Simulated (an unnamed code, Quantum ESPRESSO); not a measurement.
# RbCl: band edges in two programs

Aim: do two plane-wave programs agree on the gap, masses and deformation potentials of RbCl?

Program: Quantum ESPRESSO 7.5 and the unnamed code. Level of theory: DFT LDA, scalar-relativistic, plane waves, PseudoDojo stringent norm-conserving pseudopotentials, in the first sound run; inputs show where later runs differ. Results are calculated unless marked as measured.

## (1) Set-up

Symmetry: Pm-3m, No. 221, cubic system. The conventional cell has a = 3.785 Å, b = 3.785 Å, c = 3.785 Å, α = 90.00°, β = 90.00°, γ = 90.00°. Rb has 8 Cl at 3.28 Å nearest. Nearest to Cl lie 8 Rb at 3.28 Å. Farther neighbours and most contacts between anions are not listed.

## (2) Ground state, Quantum ESPRESSO

The self-consistent density of the unstrained cell, on which its band runs build.

File scf.in:

```
 &control
    calculation='scf',
    prefix='x',
    outdir='./tmp',
    pseudo_dir='./pseudo',
    tprnfor=.true.,
    tstress=.true.,
 /
 &system
    ibrav=0,
    nat=2,
    ntyp=2,
    ecutwfc=56.0,
    occupations='fixed',
    nbnd=10,
 /
 &electrons
    conv_thr=1.0d-12,
    mixing_beta=0.7,
    electron_maxstep=100,
 /
ATOMIC_SPECIES
 Rb     85.4678  Rb.upf
 Cl     35.4500  Cl.upf
CELL_PARAMETERS angstrom
     3.784861856    0.000000000    0.000000000
     0.000000000    3.784861856    0.000000000
     0.000000000    0.000000000    3.784861856
ATOMIC_POSITIONS crystal
 Rb     0.000000000   0.000000000   0.000000000
 Cl     0.500000000   0.500000000   0.500000000
K_POINTS automatic
 6 6 6 0 0 0
```

Run with:

```console
OMP_NUM_THREADS=1 mpirun -n 4 pw.x -nk 4 -in scf.in > scf.out
```

The log of the run:

```text
Program PWSCF v.7.5

     This program is part of the open-source Quantum ESPRESSO suite
     for quantum simulation of materials; please cite
         "P. Giannozzi et al., J. Phys.:Condens. Matter 21 395502 (2009);
         "P. Giannozzi et al., J. Phys.:Condens. Matter 29 465901 (2017);
         "P. Giannozzi et al., J. Chem. Phys. 152 154105 (2020);
     in publications or presentations arising from this work. More details at

     Message from routine setup:
     using ibrav=0 with symmetry is DISCOURAGED, use correct ibrav instead

     G-vector sticks info
     --------------------
     sticks:   dense  smooth     PW     G-vecs:    dense   smooth      PW
     Sum         917     917    277                20719    20719    3431

     Using Slab Decomposition

     bravais-lattice index     =            0
     lattice parameter (alat)  =       7.1524  a.u.
     unit-cell volume          =     365.8868 (a.u.)^3
     number of atoms/cell      =            2
     number of atomic types    =            2
     number of electrons       =        16.00
     number of Kohn-Sham states=           10
     kinetic-energy cutoff     =      56.0000  Ry
     charge density cutoff     =     224.0000  Ry
     scf convergence threshold =      1.0E-12
     mixing beta               =       0.7000
     number of iterations used =            8  plain     mixing
     Exchange-correlation= SLA  PW   NOGX NOGC
                           (   1   4   0   0   0   0   0)

     celldm(1)=   7.152352  celldm(2)=   0.000000  celldm(3)=   0.000000
     celldm(4)=   0.000000  celldm(5)=   0.000000  celldm(6)=   0.000000

     crystal axes: (cart. coord. in units of alat)
               a(1) = (   1.000000   0.000000   0.000000 )
               a(2) = (   0.000000   1.000000   0.000000 )
               a(3) = (   0.000000   0.000000   1.000000 )

     reciprocal axes: (cart. coord. in units 2 pi/alat)
               b(1) = (  1.000000  0.000000  0.000000 )
               b(2) = (  0.000000  1.000000  0.000000 )
               b(3) = (  0.000000  0.000000  1.000000 )

     PseudoPot. # 1 for Rb read from file:
     ./pseudo/Rb.upf
     Pseudo is Norm-conserving + core correction, Zval =  9.0
     Using radial grid of 2226 points,  6 beta functions with:
                l(1) =   0
                l(2) =   0
                l(3) =   1
                l(4) =   1
                l(5) =   2
                l(6) =   2

     PseudoPot. # 2 for Cl read from file:
     ./pseudo/Cl.upf
     Pseudo is Norm-conserving + core correction, Zval =  7.0
     Using radial grid of 1016 points,  6 beta functions with:
                l(1) =   0
                l(2) =   0
                l(3) =   1
                l(4) =   1
                l(5) =   2
                l(6) =   2

     atomic species   valence    mass     pseudopotential
     Rb                9.00    85.46780     Rb( 1.00)
     Cl                7.00    35.45000     Cl( 1.00)

     48 Sym. Ops., with inversion, found

   Cartesian axes

     site n.     atom                  positions (alat units)
         1        Rb     tau(   1) = (   0.0000000   0.0000000   0.0000000  )
         2        Cl     tau(   2) = (   0.5000000   0.5000000   0.5000000  )

     number of k points=    20
                       cart. coord. in units 2pi/alat
        k(    1) = (   0.0000000   0.0000000   0.0000000), wk =   0.0092593
        k(    2) = (   0.0000000   0.0000000   0.1666667), wk =   0.0555556
        k(    3) = (   0.0000000   0.0000000   0.3333333), wk =   0.0555556
        k(    4) = (   0.0000000   0.0000000  -0.5000000), wk =   0.0277778
        k(    5) = (   0.0000000   0.1666667   0.1666667), wk =   0.1111111
        k(    6) = (   0.0000000   0.1666667   0.3333333), wk =   0.2222222
        k(    7) = (   0.0000000   0.1666667  -0.5000000), wk =   0.1111111
        k(    8) = (   0.0000000   0.3333333   0.3333333), wk =   0.1111111
        k(    9) = (   0.0000000   0.3333333  -0.5000000), wk =   0.1111111
        k(   10) = (   0.0000000  -0.5000000  -0.5000000), wk =   0.0277778
        k(   11) = (   0.1666667   0.1666667   0.1666667), wk =   0.0740741
        k(   12) = (   0.1666667   0.1666667   0.3333333), wk =   0.2222222
        k(   13) = (   0.1666667   0.1666667  -0.5000000), wk =   0.1111111
        k(   14) = (   0.1666667   0.3333333   0.3333333), wk =   0.2222222
        k(   15) = (   0.1666667   0.3333333  -0.5000000), wk =   0.2222222
        k(   16) = (   0.1666667  -0.5000000  -0.5000000), wk =   0.0555556
        k(   17) = (   0.3333333   0.3333333   0.3333333), wk =   0.0740741
        k(   18) = (   0.3333333   0.3333333  -0.5000000), wk =   0.1111111
        k(   19) = (   0.3333333  -0.5000000  -0.5000000), wk =   0.0555556
        k(   20) = (  -0.5000000  -0.5000000  -0.5000000), wk =   0.0092593

     Dense  grid:    20719 G-vectors     FFT dimensions: (  36,  36,  36)

     Initial potential from superposition of free atoms

     starting charge      15.9799, renormalised to      16.0000
     Starting wfcs are    9 randomized atomic wfcs +    1 random wfcs

     per-process dynamical memory:    16.3 Mb

     Self-consistent Calculation

     iteration #  1     ecut=    56.00 Ry     beta= 0.70
     Davidson diagonalization with overlap
     ethr =  1.00E-02,  avg # of iterations =  5.2

     Threshold (ethr) on eigenvalues was too large:
     Diagonalizing with lowered threshold

     Davidson diagonalization with overlap
     ethr =  3.94E-04,  avg # of iterations =  1.8

     total energy              =     -87.28232828 Ry
     estimated scf accuracy    <       0.06026313 Ry

     iteration #  2     ecut=    56.00 Ry     beta= 0.70
     Davidson diagonalization with overlap
     ethr =  3.77E-04,  avg # of iterations =  2.2

     total energy              =     -87.30110983 Ry
     estimated scf accuracy    <       0.02013662 Ry

     iteration #  3     ecut=    56.00 Ry     beta= 0.70
     Davidson diagonalization with overlap
     ethr =  1.26E-04,  avg # of iterations =  2.2

     total energy              =     -87.30493979 Ry
     estimated scf accuracy    <       0.00020699 Ry

     iteration #  4     ecut=    56.00 Ry     beta= 0.70
     Davidson diagonalization with overlap
     ethr =  1.29E-06,  avg # of iterations =  7.0

     total energy              =     -87.30498890 Ry
     estimated scf accuracy    <       0.00001822 Ry

     iteration #  5     ecut=    56.00 Ry     beta= 0.70
     Davidson diagonalization with overlap
     ethr =  1.14E-07,  avg # of iterations =  2.0

     total energy              =     -87.30499147 Ry
     estimated scf accuracy    <       0.00000107 Ry

     iteration #  6     ecut=    56.00 Ry     beta= 0.70
     Davidson diagonalization with overlap
     ethr =  6.70E-09,  avg # of iterations =  3.0

     total energy              =     -87.30499193 Ry
     estimated scf accuracy    <       0.00000037 Ry

     iteration #  7     ecut=    56.00 Ry     beta= 0.70
     Davidson diagonalization with overlap
     ethr =  2.28E-09,  avg # of iterations =  2.0

     total energy              =     -87.30499200 Ry
     estimated scf accuracy    <          1.6E-10 Ry

     iteration #  8     ecut=    56.00 Ry     beta= 0.70
     Davidson diagonalization with overlap
     ethr =  9.92E-13,  avg # of iterations =  6.5

     total energy              =     -87.30499200 Ry
     estimated scf accuracy    <          1.8E-10 Ry

     iteration #  9     ecut=    56.00 Ry     beta= 0.70
     Davidson diagonalization with overlap
     ethr =  9.92E-13,  avg # of iterations =  1.9

     total energy              =     -87.30499200 Ry
     estimated scf accuracy    <          3.7E-11 Ry

     iteration # 10     ecut=    56.00 Ry     beta= 0.70
     Davidson diagonalization with overlap
     ethr =  2.32E-13,  avg # of iterations =  2.1

     End of self-consistent calculation

          k = 0.0000 0.0000 0.0000 (  2553 PWs)   bands (ev):

   -20.8753  -9.0756  -4.7369  -4.7369  -4.7369   3.3669   3.3669   3.3669
     8.5409   9.2448

          k = 0.0000 0.0000 0.1667 (  2577 PWs)   bands (ev):

   -20.8601  -9.0920  -4.8133  -4.7089  -4.7089   2.8033   3.3191   3.3191
     9.2904   9.9877

          k = 0.0000 0.0000 0.3333 (  2605 PWs)   bands (ev):

   -20.8294  -9.1326  -4.9352  -4.6518  -4.6518   1.9227   3.2194   3.2194
    10.1817  10.8394

          k = 0.0000 0.0000-0.5000 (  2594 PWs)   bands (ev):

   -20.8139  -9.1568  -4.9812  -4.6227  -4.6227   1.5500   3.1674   3.1674
    10.7964  11.9603

          k = 0.0000 0.1667 0.1667 (  2594 PWs)   bands (ev):

   -20.8453  -9.0851  -4.9141  -4.7184  -4.6833   2.6460   3.0765   3.2997
     9.7950   9.9284

          k = 0.0000 0.1667 0.3333 (  2608 PWs)   bands (ev):

   -20.8155  -9.0785  -5.0464  -4.7822  -4.6309   2.0712   2.9869   3.2560
    10.4283  10.8194

          k = 0.0000 0.1667-0.5000 (  2578 PWs)   bands (ev):

   -20.8004  -9.0791  -5.0773  -4.8384  -4.6043   1.7969   2.9703   3.2318
    10.7042  11.5717

          k = 0.0000 0.3333 0.3333 (  2606 PWs)   bands (ev):

   -20.7875  -8.9669  -5.2485  -5.0441  -4.5886   2.2824   2.6685   3.3302
    10.0485  10.7937

          k = 0.0000 0.3333-0.5000 (  2590 PWs)   bands (ev):

   -20.7734  -8.9095  -5.2892  -5.2282  -4.5671   2.2737   2.6463   3.3677
     9.8297  10.6143

          k = 0.0000-0.5000-0.5000 (  2624 PWs)   bands (ev):

   -20.7598  -8.8157  -5.4067  -5.4067  -4.5483   2.5123   2.5123   3.4396
     9.3837  10.2351

          k = 0.1667 0.1667 0.1667 (  2593 PWs)   bands (ev):

   -20.8309  -9.0635  -4.8800  -4.8800  -4.6782   2.6712   3.0079   3.0079
    10.3000  10.6220

          k = 0.1667 0.1667 0.3333 (  2604 PWs)   bands (ev):

   -20.8019  -9.0250  -5.0756  -4.8099  -4.7722   2.2086   2.8654   3.0640
    11.0183  11.0399

          k = 0.1667 0.1667-0.5000 (  2596 PWs)   bands (ev):

   -20.7873  -9.0087  -5.1379  -4.8444  -4.7739   1.9536   2.7916   3.1577
    11.2802  11.3989

          k = 0.1667 0.3333 0.3333 (  2577 PWs)   bands (ev):

   -20.7745  -8.9142  -5.2031  -5.0587  -4.7698   2.3281   2.5404   2.9870
    10.7176  11.4364

          k = 0.1667 0.3333-0.5000 (  2586 PWs)   bands (ev):

   -20.7606  -8.8569  -5.2767  -5.1858  -4.7478   2.2288   2.4760   3.0358
    10.4520  11.2160

          k = 0.1667-0.5000-0.5000 (  2588 PWs)   bands (ev):

   -20.7472  -8.7743  -5.3561  -5.3561  -4.7205   2.3510   2.3510   2.9670
    10.1228  11.0815

          k = 0.3333 0.3333 0.3333 (  2566 PWs)   bands (ev):

   -20.7482  -8.8042  -5.1087  -5.1087  -5.0917   2.2817   2.2817   2.5275
    11.5373  12.4018

          k = 0.3333 0.3333-0.5000 (  2586 PWs)   bands (ev):

   -20.7349  -8.7466  -5.2570  -5.1221  -5.0597   2.1056   2.1512   2.4783
    11.6210  11.9956

          k = 0.3333-0.5000-0.5000 (  2548 PWs)   bands (ev):

   -20.7219  -8.6886  -5.2504  -5.2504  -5.0431   2.0308   2.0308   2.1998
    11.9579  12.6749

          k =-0.5000-0.5000-0.5000 (  2512 PWs)   bands (ev):

   -20.7092  -8.6444  -5.1951  -5.1951  -5.1951   1.8716   1.8716   1.8716
    13.3178  13.3179

     highest occupied, lowest unoccupied level (ev):     3.4396    8.5409

!    total energy              =     -87.30499200 Ry
     estimated scf accuracy    <          2.3E-13 Ry

     The total energy is the sum of the following terms:
     one-electron contribution =     -10.16513045 Ry
     hartree contribution      =      11.65082237 Ry
     xc contribution           =     -23.09305281 Ry
     ewald contribution        =     -65.69763111 Ry

     convergence has been achieved in  10 iterations

     Forces acting on atoms (cartesian axes, Ry/au):

     atom    1 type  1   force =     0.00000000    0.00000000    0.00000000
     atom    2 type  2   force =     0.00000000    0.00000000    0.00000000

     Total force =     0.000000     Total SCF correction =     0.000000

     Computing stress (Cartesian axis) and pressure

          total   stress  (Ry/bohr**3)                   (kbar)     P=       -0.19
  -0.00000131   0.00000000   0.00000000           -0.19        0.00        0.00
   0.00000000  -0.00000131   0.00000000            0.00       -0.19        0.00
   0.00000000   0.00000000  -0.00000131            0.00        0.00       -0.19

     Writing all to output data dir ./tmp/x.save/ :
     XML data file, charge density, pseudopotentials, collected wavefunctions

   JOB DONE.
```

It took 2.6 s on 4 MPI ranks of Arm Neoverse V2, shared host; peak memory 0.08 GiB; 10 s of CPU time.

This step gave:

- free energy: -1187.8449 eV
- energy per atom: -593.9225 eV
- volume per atom: 27.11 Å³
- pressure: -0.019 GPa
- gap on the ground-state mesh: 5.101 eV

At this level the gap is 5.10 eV on the k-mesh of the self-consistent run, which can miss the band edges.

[end of part 1 of 4]

[Launcher and loader lines and one remark on files are left out of these logs.]

[Logs are printed without paths, hosts, clocks, repeated set-up lines and the standing remarks that a program may print on its own settings, such as how far it seeks lower states.]

[Hosts, paths, dates, database ids (printed as entryN), source tags and the programs' standing remarks are cut or masked in the printed files.]
